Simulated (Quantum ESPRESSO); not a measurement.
**BaF2 (Frankdicksonite): a worked LO-TO splitting**

Aim: work out the LO frequency and the static dielectric constant of BaF2 (Frankdicksonite) from one linear-response run, then check them.

Program: Quantum ESPRESSO 7.5. Level of theory: DFT LDA, scalar-relativistic, plane waves, PseudoDojo norm-conserving pseudopotentials. Results are calculated unless marked as measured.

### 1. The relaxed structure

Symmetry: Fm-3m, No. 225, cubic system. The conventional cell has a = 6.060 Å, b = 6.060 Å, c = 6.060 Å, α = 90.00°, β = 90.00°, γ = 90.00°. Ba has 8 F at 2.62 Å nearest. Nearest to F lie 4 Ba at 2.62 Å. Farther neighbours and most contacts between anions are not listed.

As a file:

```xyz
3
Lattice="-3.0300 0.0000 3.0300 0.0000 3.0300 3.0300 -3.0300 3.0300 0.0000" Properties=species:S:1:pos:R:3 pbc="T T T"
Ba    0.0000    0.0000    0.0000
F    -4.5450    4.5450    4.5450
F    -1.5150    1.5150    1.5150
```

This is the cell after its relaxation at this level of theory, not the database cell from which that began.

### 2. What the response run gave

A linear-response run on the relaxed cell, with the response to an electric field; only its zone-centre results are used. Cutoff 84 Ry, k mesh 8×8×8.

The log of the run:

```text
[banners, grids, parts of the stress and lines that vanish by symmetry left out]
Program PHONON v.7.5
     Reading xml data from directory:

[...]
Exchange-correlation= PW
                           (   1   4   0   0   0   0   0)
[...]
kinetic-energy cut-off    =      84.0000  Ry
     charge density cut-off    =     336.0000  Ry
     convergence threshold     =      1.0E-18
[...]
Exchange-correlation= PW
                           (   1   4   0   0   0   0   0)
[...]
q = (   0.0000000   0.0000000   0.0000000 )
     49 Sym.Ops. (with q -> -q+G )
     G cutoff =  558.0721  (  39189 G-vectors)     FFT grid: ( 48, 48, 48)
     number of k points=    29
[...]
Mode symmetry, O_h (m-3m)  point group:
[...]
Dielectric constant
[...]
End of electric fields calculation
          Dielectric constant in cartesian axis
          (       2.449192090       0.000000000       0.000000000 )
          (       0.000000000       2.449192090       0.000000000 )
          (      -0.000000000       0.000000000       2.449192090 )
          Effective charges (d Force / dE) in cartesian axis without acoustic sum rule applied (asr)
           atom    1  Ba    Mean Z*:        2.61731
      Ex  (        2.61731        0.00000       -0.00000 )
      Ey  (        0.00000        2.61731        0.00000 )
      Ez  (       -0.00000        0.00000        2.61731 )
           atom    2  F     Mean Z*:       -1.30870
      Ex  (       -1.30870        0.00000        0.00000 )
      Ey  (        0.00000       -1.30870        0.00000 )
      Ez  (        0.00000        0.00000       -1.30870 )
           atom    3  F     Mean Z*:       -1.30870
      Ex  (       -1.30870        0.00000       -0.00000 )
      Ey  (        0.00000       -1.30870       -0.00000 )
      Ez  (        0.00000       -0.00000       -1.30870 )
          Effective charges Sum: Mean:       -0.00009
[...]
Effective charges (d Force / dE) in cartesian axis with asr applied:
           atom    1  Ba    Mean Z*:        2.61734
[...]
atom    2  F     Mean Z*:       -1.30867
[...]
atom    3  F     Mean Z*:       -1.30867
[...]
Representation #   1 modes #   1   2   3
[...]
End of self-consistent calculation
     Convergence has been achieved
     Representation #   2 modes #   4   5   6
[...]
End of self-consistent calculation
     Convergence has been achieved
     Representation #   3 modes #   7   8   9
[...]
End of self-consistent calculation
     Convergence has been achieved
[...]
Dielectric constant in cartesian axis
          (       2.449192090       0.000000000       0.000000000 )
          (       0.000000000       2.449192090       0.000000000 )
          (      -0.000000000       0.000000000       2.449192090 )
          Effective charges (d Force / dE) in cartesian axis without acoustic sum rule applied (asr)
           atom    1  Ba    Mean Z*:        2.61731
      Ex  (        2.61731        0.00000       -0.00000 )
      Ey  (        0.00000        2.61731        0.00000 )
      Ez  (       -0.00000        0.00000        2.61731 )
           atom    2  F     Mean Z*:       -1.30870
      Ex  (       -1.30870        0.00000        0.00000 )
      Ey  (        0.00000       -1.30870        0.00000 )
      Ez  (        0.00000        0.00000       -1.30870 )
           atom    3  F     Mean Z*:       -1.30870
      Ex  (       -1.30870        0.00000       -0.00000 )
      Ey  (        0.00000       -1.30870       -0.00000 )
      Ez  (        0.00000       -0.00000       -1.30870 )
          Effective charges Sum: Mean:       -0.00009
[...]
Effective charges (d Force / dE) in cartesian axis with asr applied:
           atom    1  Ba    Mean Z*:        2.61734
[...]
atom    2  F     Mean Z*:       -1.30867
[...]
atom    3  F     Mean Z*:       -1.30867
[...]
q = (    0.000000000   0.000000000   0.000000000 )
[...]
freq (    1) =       0.043478 [THz] =       1.450258 [cm-1]
     freq (    2) =       0.043478 [THz] =       1.450258 [cm-1]
     freq (    3) =       0.043478 [THz] =       1.450258 [cm-1]
     freq (    4) =       6.061763 [THz] =     202.198658 [cm-1]
     freq (    5) =       6.061763 [THz] =     202.198658 [cm-1]
     freq (    6) =       6.061763 [THz] =     202.198658 [cm-1]
     freq (    7) =       7.757232 [THz] =     258.753413 [cm-1]
     freq (    8) =       7.757232 [THz] =     258.753413 [cm-1]
     freq (    9) =       7.757232 [THz] =     258.753413 [cm-1]
[...]
Mode symmetry, O_h (m-3m)  point group:
     freq (   1-   3) =          1.5  [cm-1]   --> T_1u G_15  G_4- I
     freq (   4-   6) =        202.2  [cm-1]   --> T_1u G_15  G_4- I
     freq (   7-   9) =        258.8  [cm-1]   --> T_2g G_25' G_5+ R

   JOB DONE.
```

```csv
quantity,value
cell volume Ω (Å³),55.636
mass of Ba (u),137.327
mass of F (u),18.998
"Born charge of Ba, raw (e)",2.617
"Born charge of F, raw (e)",-1.309
ε∞,2.449
ω(TO) after the sum rule (cm⁻¹),202.2
```

### 3. The calculation

The charges must sum to zero over the cell; taking off their mean, 0.000 e, leaves Z* = 2.617 e on Ba. In the polar mode Ba moves against the two F, so the reduced mass is μ = 137.33 × 38.00 / 175.32 = 29.762 u.

A longitudinal wave builds up a field that adds to the restoring force: ω(LO)² = ω(TO)² + 4π Z*² / (μ Ω ε∞), in Hartree atomic units. With μ = 54253 electron masses and Ω = 375.45 bohr³ the second term is 1.7256e-06 Ha², or 83119 cm⁻² (1 Ha = 219474.6 cm⁻¹).

So ω(LO) = √(40877 + 83119) = 352.1 cm⁻¹, and by the Lyddane-Sachs-Teller relation ε₀ = ε∞ (ω(LO)/ω(TO))² = 7.43.

### 4. Check against the program

The analysis program adds the same non-analytic term to the full matrix, here for q along (1 0 0).

The log of the run:

```text
[banners, grids, parts of the stress and lines that vanish by symmetry left out]
[banner, memory and clock lines left out]
Program DYNMAT v.7.5

     Reading Dynamical Matrix from file g.dyn
     ...Force constants read
     ...epsilon and Z* read

     Polarizability (A^3 units)
     multiply by 0.674280 for Clausius-Mossotti correction
         6.416093    0.000000   -0.000000
         0.000000    6.416093    0.000000
         0.000000    0.000000    6.416093

     IR activities are in (D/A)^2/amu units

# mode   [cm-1]    [THz]      IR
    1     -0.00   -0.0000    0.0000
    2      0.00    0.0000    0.0000
[...]
8    258.73    7.7567    0.0000
    9    352.13   10.5566    5.3104

[end of the log left out, with the tail of the file of modes that dynmat.x writes under the same name]
```

ε₀ comes from the program's run without a direction of q.

```csv
quantity,by hand,program
ω(LO) (cm⁻¹),352.1,352.1
ε₀,7.43,7.43
```

### 5. Outcome

| Quantity | Value |
| --- | --- |
| TO mode | 202.2 cm⁻¹ |
| LO mode | 352.1 cm⁻¹ |
| static dielectric constant | 7.429 |

In words: The LO mode of BaF2 (Frankdicksonite) lies at 352 cm⁻¹, 150 cm⁻¹ above the TO mode; the formula meets the program within 0.1 cm⁻¹, as it must for a cubic crystal with one polar mode. ω(LO)² − ω(TO)² goes with Z*²/ε∞: an error of 5 % in ε∞ would move the LO mode by 5.7 cm⁻¹, and semilocal functionals tend to overestimate ε∞. These are harmonic values at zero temperature, at the volume of this functional, for the structure held cubic; stability elsewhere in the zone is no part of this calculation.

Measured cost of this study's runs, whether or not they are used above (LDA, BaF2, 3 atoms, k-mesh 8×8×8, cutoff 84 Ry), on shared hosts:

| program | run | hardware | runs | wall time |
| --- | --- | --- | --- | --- |
| Quantum ESPRESSO's pw.x | SCF | 8 MPI ranks of Intel Xeon at 2.70GHz | 1 | 12 s |
| Quantum ESPRESSO's ph.x | phonons by linear response | 8 MPI ranks of Intel Xeon at 2.70GHz | 1 | 4 min |
| Quantum ESPRESSO's dynmat.x | zone-centre modes, IR and Raman | 1 thread of Intel Xeon at 2.70GHz | 2 | 0.7 to 0.74 s each |

Each time is that of one step. Some steps read the files of earlier runs, which need not all be listed here.

[Host names and launcher messages were left out of these logs when they were recorded.]

[Logs are printed without paths, hosts, clocks, repeated set-up lines and the standing remarks that a program may print on its own settings, such as how far it seeks lower states.]

[Hosts, paths, dates, database ids (printed as entryN), source tags and the programs' standing remarks are cut or masked in the printed files.]
